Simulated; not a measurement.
## MoSeS (model structure): convergence and level of theory in optics

How far do the settings move the optical read-outs of MoSeS (model structure)? The cell was made here by substitution or stacking, whether or not such a phase is known.

Program: an electronic-structure code. Level of theory: DFT, PBE, plane-wave PAW, default files, scalar-relativistic, independent-particle optical response without local fields. Results are calculated unless marked as measured.

### 1. Starting point

The cell holds 3 atoms: 1 Mo, 1 Se and 1 S. Cell: a = 3.287 Å, b = 3.287 Å, c = 30.293 Å, α = 90.0°, β = 90.0°, γ = 120.0°. The S of the upper face replaced by Se in a single layer of MoS2. Vacuum lies along c. The height across the vacuum is the one that the program set for its solve, not the one typed.

### 2. Relaxation

Spectra hang on bond lengths, so the cell is first brought to its minimum.

This step: DFT, PBE, plane-wave PAW, default files, scalar-relativistic, relaxation.

input.yaml reads:

```yaml
crystal:
  lattice:
    - [3.28653159, 0.0, 0.0]
    - [-1.6432658, 2.84621985, 0.0]
    - [0.0, 0.0, 19.130296]
  atoms:
    - { symbol: Mo, position: [0.0, 0.0, 0.5] }
    - { symbol: Se, position: [0.66666667, 0.33333333, 0.5848495] }
    - { symbol: S, position: [0.66666667, 0.33333333, 0.4151505] }
  periodic: [true, true, false]
kpoints:
  mp_grid: { grid: [9, 9, 1] }
scf:
  occupations: { method: fermi_dirac, width: 0.05 }
hamiltonian:
  xc: pbe
  pseudopotentials: { kind: paw }
output:
  forces: true
  stress: true
relax:
  f_tol: 0.02
  max_steps: 50
  cell: {}
```

Launch:

```console
dft run input.yaml --threads 4 --pin off --max-ram 8192MiB --backend cpu --events-out ev --progress --plain --runs-dir out
```

Numbers of over 12 decimals in the logs are rounded to 6 here.

Log:

```text
[...]
F+E_penalty+E_count = -11329.49428920 eV   max|allowed force component| = 7.649e-4 eV/Å   (the final SCF, on the basis selected at the relaxed cell)
  cell:  # Å, volume = 277.3052 Å³
    - [3.251203, 2.8557202184225276e-9, 0]
    - [-1.625602, 2.815624, 0]
    - [0, 0, 30.292784]
  atoms:
    - { symbol: Mo, position: [2.5331942538772792e-17, 0, 0.313821] }
    - { symbol: Se, position: [0.666667, 0.333333, 0.370072] }
    - { symbol: S, position: [0.666667, 0.333333, 0.263378] }
[key lines of the parts left out:]
SCF converged after 7 iterations
Free energy (F): -11329.494289 eV
Fermi energy:    -4.852072 eV
P = ½ c Tr σ = 0.0012 N/m
```

Elapsed: 18 s, on 4 threads of Intel Xeon Platinum 8259CL at 2.50GHz (Skylake/Cascade Lake), shared host; peak memory 0.64 GiB.

With the open boundary the program solves in a cell lengthened to 30.3 Å along the normal; volumes below are of that cell.

Relaxation path:

```
step  energy less that of the first step (eV)  largest force component (eV/Å)  volume (Å³)
   1                                   0.0000                          2.2899       283.36
   2                                  -0.0887                          1.2235       277.65
   3                                  -0.1159                          0.1174       277.28
   4                                  -0.1165                          0.0340       277.27
   5                                  -0.1166                          0.0008       277.31
  6*                                  -0.1164                          0.0008       277.31
```

Relaxation steps marked * repeat the geometry before them on a plane-wave basis chosen anew for their cell, so energy and pressure can jump there.

Forces are held to the 6 operations that the run works with; a distortion that breaks them can't arise in this run.

```
cell as run  before  after  change
      a (Å)   3.287  3.251  -1.1 %
      b (Å)   3.287  3.251  -1.1 %
```

The atoms that moved most (Å, along periodic axes as changes of fractional coordinates times the final cell, across vacuum about the mean position):

```
atom     dx     dy      dz  length
 Mo1  0.000  0.000  -0.059   0.059
  S3  0.000  0.000   0.036   0.036
 Se2  0.000  0.000   0.022   0.022
```

The relaxed structure:

```
Mo Se S
1.0
     3.25120    0.00000    0.00000
    -1.62560    2.81562    0.00000
     0.00000    0.00000   30.29278
Mo Se S
1 1 1
Cartesian
  0.0000 0.0000 9.5065
  1.6256 0.9385 11.2105
  1.6256 0.9385 7.9784
```

The relaxation ends with a largest force component of 7.6e-4 eV/Å.

### 3. Spectrum

The spectrum is a sum over vertical transitions between filled and empty bands at the fixed density, so many empty bands are needed.

This step: DFT, PBE, plane-wave PAW, default files, scalar-relativistic, independent-particle optical response without local fields.

input.yaml reads:

```yaml
crystal:
  lattice:
    - [3.2512030372, 2.9e-09, 0.0]
    - [-1.6256015211, 2.8156244216, 0.0]
    - [0.0, 0.0, 30.2927842018]
  atoms:
    - { symbol: Mo, position: [0.0, 0.0, 0.313820832] }
    - { symbol: Se, position: [0.6666666667, 0.3333333333, 0.370071588] }
    - { symbol: S, position: [0.6666666667, 0.3333333333, 0.2633775242] }
  periodic: [true, true, false]
kpoints:
  mp_grid: { grid: [9, 9, 1] }
scf:
  occupations: { method: fixed }
hamiltonian:
  xc: pbe
  pseudopotentials: { kind: paw }
output:
  optics:
    e_range: [0, 12]
    de: 0.05
    sigma: 0.15
    nscf_kmesh: { grid: [18, 18, 1] }
    bands: { spectra_wanted_up_to: 12 }
```

Log:

```text
[...]
Crystal: 3 atoms, lattice volume = 277.305 Å³
Basis set: ecut = 420 eV, 5525 PW (Γ)
Bands: 22, of which v1, the nominal top of the filled ones, is band 18 counted from 1 (17 counted from 0)
[...]
k-points: 12 of 81 (time reversal used)
[...]
SCF 1 converged in 12 iterations: F = -11329.494270 eV  dr2 = 3.13e-12
[...]
SCF converged after 12 iterations
Free energy (F): -11329.494270 eV
[...]
Fermi energy:    -5.644345 eV
[...]
(head of the table of spectra)
# eps_inf(xx yy zz) = 4.308905 4.308905 2.646428
# eps_inf_bands = all
# eps_inf_summed_bands(xx yy zz) = 4.289961 4.289961 2.629310
# eps_inf_completed(xx yy zz) = 4.308905 4.308905 2.646428
# k_sum = mesh_cells
# eps2_relative_error = 0.0005
# eps_inf_relative_error = 0.0040
# f_sum_n_eff(xx yy zz) = 20.285954 20.285954 20.564182 of n_electrons = 36.000000
# f_sum_n_eff_momentum_only(xx yy zz) = 20.086025 20.086025 20.292296
# n_bands = 53
# n_bands_set_by = photon_energy
# valid_up_to_ev = 16.063567
# evaluated_top_ev = 83.100000
# all_electron_strengths = true
# band_completion = completed
# lanczos_steps = 7
# wanted_up_to_ev = 12.000000
# change_inside_cells = 0.0004 (estimated)
```

Wall time 47 s (4 threads); peak memory 1.4 GiB; 3 min of CPU time.

Read-outs, printed or worked out from the files:

| Property | Result |
| --- | --- |
| static polarisability along x | 7.977 Å |
| onset (0.5 % absorbance, or the direct gap if higher) | 1.567 eV |
| strongest absorbance peak | 2.922 eV |
| peak absorbance | 23.52 % |
| least direct gap on the mesh | 1.567 eV |
| bands summed | 53 |
| spectra valid up to | 16.06 eV |
| program's estimate of the k-sum error in Im epsilon | 0.05 % |
| electrons in the f-sum | 20.29 |

The absorbance of the free sheet, E ∥ x or y by photon energy; read off at these points:

```
photon energy (eV)  absorbance of the free sheet, E ∥ x or y (%)
             1.000                                             0
             1.250                                       0.00558
             1.500                                          1.21
             1.750                                          4.56
             2.000                                          5.19
             2.250                                          10.1
             2.500                                          18.1
             2.750                                          18.1
             2.900                                          23.4
             3.000                                          21.9
             3.250                                          14.2
             3.500                                          17.9
             3.550                                          18.1
             3.750                                          16.1
             4.000                                          17.7
             4.250                                          16.2
             4.500                                          13.0
             4.750                                          15.8
             4.850                                          16.8
             5.000                                          15.5
             5.250                                          12.0
             5.500                                          14.7
             5.750                                          14.9
             5.850                                          15.2
             6.000                                          15.1
             6.250                                          11.8
             6.500                                          10.5
             6.750                                          7.65
             7.000                                          7.86
             7.250                                          8.09
             7.500                                          6.40
             7.750                                          3.73
             8.000                                          4.94
             8.250                                          6.30
             8.500                                          7.72
             8.750                                          8.14
             9.000                                          8.42
             9.250                                          9.51
             9.500                                          10.4
             9.750                                          12.7
            10.000                                          16.2
            10.100                                          16.5
            10.250                                          16.3
            10.500                                          15.2
            10.750                                          14.8
            11.000                                          14.1
            11.250                                          13.9
            11.500                                          12.2
            11.750                                          11.3
            12.000                                          10.4
```

The most distinct maxima of the absorbance of the free sheet, E ∥ x or y lie at 2.90, 3.55, 4.85, 5.85 and 10.10 eV, the highest at 2.9 eV. 

### 4. Uniaxial strain, x -2.0 %

How does the response follow a deformation of the cell?

input.yaml, as its differences from that of step 3:

```diff
@@ -2,4 +2,4 @@
   lattice:
-    - [3.2512030372, 2.9e-09, 0.0]
-    - [-1.6256015211, 2.8156244216, 0.0]
+    - [3.1861789764, 2.9e-09, 0.0]
+    - [-1.5930894906, 2.8156244216, 0.0]
     - [0.0, 0.0, 30.2927842018]
@@ -11,3 +11,3 @@
 kpoints:
-  mp_grid: { grid: [9, 9, 1] }
+  mp_grid: { grid: [10, 10, 1] }
 scf:
```

Log:

```text
[...]
Crystal: 3 atoms, lattice volume = 271.759 Å³
Basis set: ecut = 420 eV, 5397 PW (Γ)
Bands: 22, of which v1, the nominal top of the filled ones, is band 18 counted from 1 (17 counted from 0)
[...]
k-points: 31 of 100 (time reversal used)
[...]
SCF 1 converged in 13 iterations: F = -11329.477169 eV  dr2 = 2.53e-12
[...]
SCF converged after 13 iterations
Free energy (F): -11329.477169 eV
[...]
Fermi energy:    -5.689887 eV
[...]
(head of the table of spectra)
# eps_inf(xx yy zz) = 4.229830 4.286069 2.662039
# eps_inf_bands = all
# eps_inf_summed_bands(xx yy zz) = 4.210604 4.266647 2.644628
# eps_inf_completed(xx yy zz) = 4.229830 4.286069 2.662039
# k_sum = mesh_cells
# eps2_relative_error = 0.0005
# eps_inf_relative_error = 0.0039
# f_sum_n_eff(xx yy zz) = 20.311052 20.288688 20.581083 of n_electrons = 36.000000
# f_sum_n_eff_momentum_only(xx yy zz) = 20.101911 20.084509 20.297497
# n_bands = 52
# n_bands_set_by = photon_energy
# valid_up_to_ev = 15.690333
# evaluated_top_ev = 83.000000
# all_electron_strengths = true
# band_completion = completed
# lanczos_steps = 8
# wanted_up_to_ev = 12.000000
# change_inside_cells = 0.0004 (estimated)
```

Run time: 98 s. Hardware: 4 threads; peak memory 2.2 GiB; 6.4 min of CPU time.

This step gave:

- static polarisability along x: 7.786 Å
- onset (0.5 % absorbance, or the direct gap if higher): 1.658 eV
- strongest absorbance peak: 3.064 eV
- peak absorbance: 23.91 %
- least direct gap on the mesh: 1.658 eV
- bands summed: 52
- spectra valid up to: 15.69 eV
- electrons in the f-sum: 20.31

The atoms keep their fractional positions in the strained cell; they aren't relaxed.

The static polarisability goes from 7.98 to 7.79 Å, the least direct gap goes from 1.57 to 1.66 eV, the onset goes from 1.57 to 1.66 eV and the strongest peak goes from 2.92 to 3.06 eV, at 2.1 times the base run's time.

### 5. Spin-orbit coupling

Does spin-orbit coupling matter here? It needs spinor wave functions, so it costs several times more.

This step: DFT, PBE, plane-wave PAW, default files, with spin-orbit coupling, independent-particle optical response without local fields.

input.yaml, the sections that differ from step 4:

```yaml
crystal:
  lattice:
    - [3.2512030372, 2.9e-09, 0.0]
    - [-1.6256015211, 2.8156244216, 0.0]
    - [0.0, 0.0, 30.2927842018]
  atoms:
    - { symbol: Mo, position: [0.0, 0.0, 0.313820832] }
    - { symbol: Se, position: [0.6666666667, 0.3333333333, 0.370071588] }
    - { symbol: S, position: [0.6666666667, 0.3333333333, 0.2633775242] }
  periodic: [true, true, false]
kpoints:
  mp_grid: { grid: [9, 9, 1] }
hamiltonian:
  xc: pbe
  pseudopotentials: { kind: paw_fr }
magnetization:
  noncollinear: true
  spin_orbit: true
# scf, output: as in step 4
```

Log:

```text
[...]
Crystal: 3 atoms, lattice volume = 277.305 Å³
Basis set: ecut = 420 eV, 5525 PW (Γ)
Bands: 44, of which v1, the nominal top of the filled ones, is band 36 counted from 1 (35 counted from 0)
[...]
k-points: 12 of 81 (time reversal used)
[...]
SCF 1 converged in 16 iterations: F = -11330.832439 eV  dr2 = 7.53e-12
[...]
SCF converged after 16 iterations
Magnetization: |M| = 0.0000 μB,  M = (+0.0000, +0.0000, +0.0000) μB
[...]
Free energy (F): -11330.832439 eV
[...]
Fermi energy:    -5.566961 eV
[...]
(head of the table of spectra)
# eps_inf(xx yy zz) = 4.316622 4.316622 2.646469
# eps_inf_bands = all
# eps_inf_summed_bands(xx yy zz) = 4.297383 4.297383 2.629093
# eps_inf_completed(xx yy zz) = 4.316622 4.316622 2.646469
# k_sum = mesh_cells
# eps2_relative_error = 0.0097
# eps_inf_relative_error = 0.0039
# f_sum_n_eff(xx yy zz) = 20.254633 20.254633 20.534330 of n_electrons = 36.000000
# f_sum_n_eff_momentum_only(xx yy zz) = 20.060504 20.060504 20.266261
# n_bands = 105
# n_bands_set_by = photon_energy
# valid_up_to_ev = 15.984987
# evaluated_top_ev = 83.250000
# all_electron_strengths = true
# band_completion = completed
# lanczos_steps = 8
# wanted_up_to_ev = 12.000000
# change_inside_cells = 0.0004 (estimated)
```

Run time: 4.1 min. Hardware: 4 threads; peak memory 2.9 GiB; 15 min of CPU time.

Read-outs, printed or worked out from the files:

| Item | Value |
| --- | --- |
| static polarisability along x | 7.995 Å |
| onset (0.5 % absorbance, or the direct gap if higher) | 1.472 eV |
| strongest absorbance peak | 2.912 eV |
| peak absorbance | 22.79 % |
| least direct gap on the mesh | 1.472 eV |
| bands summed | 105 |
| spectra valid up to | 15.98 eV |
| program's estimate of the k-sum error in Im epsilon | 0.97 % |
| electrons in the f-sum | 20.25 |

The absorbance of the free sheet has structure finer than the step of the table below, so its rows give means over 0.5 eV, whole bins alone (the curve runs from 0 to 12 eV). Peaks (eV: height): base run 2.90: 23.4, 3.55: 18.1, 4.85: 16.8, 5.85: 15.2, 10.10: 16.5; spin-orbit coupling 2.90: 22.8, 4.85: 16.7, 6.00: 15.2, 10.15: 16.5.

The runs together. The absorbance of the free sheet by photon energy; means over each step:

```
photon energy (eV)  base run (%)  spin-orbit coupling (%)
               0.5             0                        0
               1.0        4.0e-4                  0.00378
               1.5          1.73                     1.82
               2.0          5.83                     5.88
               2.5          16.2                     16.4
               3.0          19.4                     19.3
               3.5          16.6                     16.4
               4.0          17.0                     16.5
               4.5          14.1                     14.4
               5.0          14.9                     14.9
               5.5          13.9                     13.8
               6.0          14.6                     14.6
               6.5          10.2                     10.2
               7.0          7.59                     7.68
               7.5          6.16                     6.16
               8.0          4.88                     5.01
               8.5          7.57                     7.54
               9.0          8.58                     8.57
               9.5          10.7                     10.7
              10.0          15.5                     15.4
              10.5          15.4                     15.4
              11.0          14.2                     14.1
              11.5          12.4                     12.5
```

The static polarisability goes from 7.98 to 8.00 Å, the least direct gap goes from 1.57 to 1.47 eV, the onset goes from 1.57 to 1.47 eV and the strongest peak goes from 2.92 to 2.91 eV, at 5.3 times the base run's time.

(Continued in part 2 of 2.)

[Logs are printed without paths, hosts, clocks, repeated set-up lines and the standing remarks that a program may print on its own settings, such as how far it seeks lower states.]

[Hosts, paths, dates, database ids (printed as entryN), source tags and the programs' standing remarks are cut or masked in the printed files.]
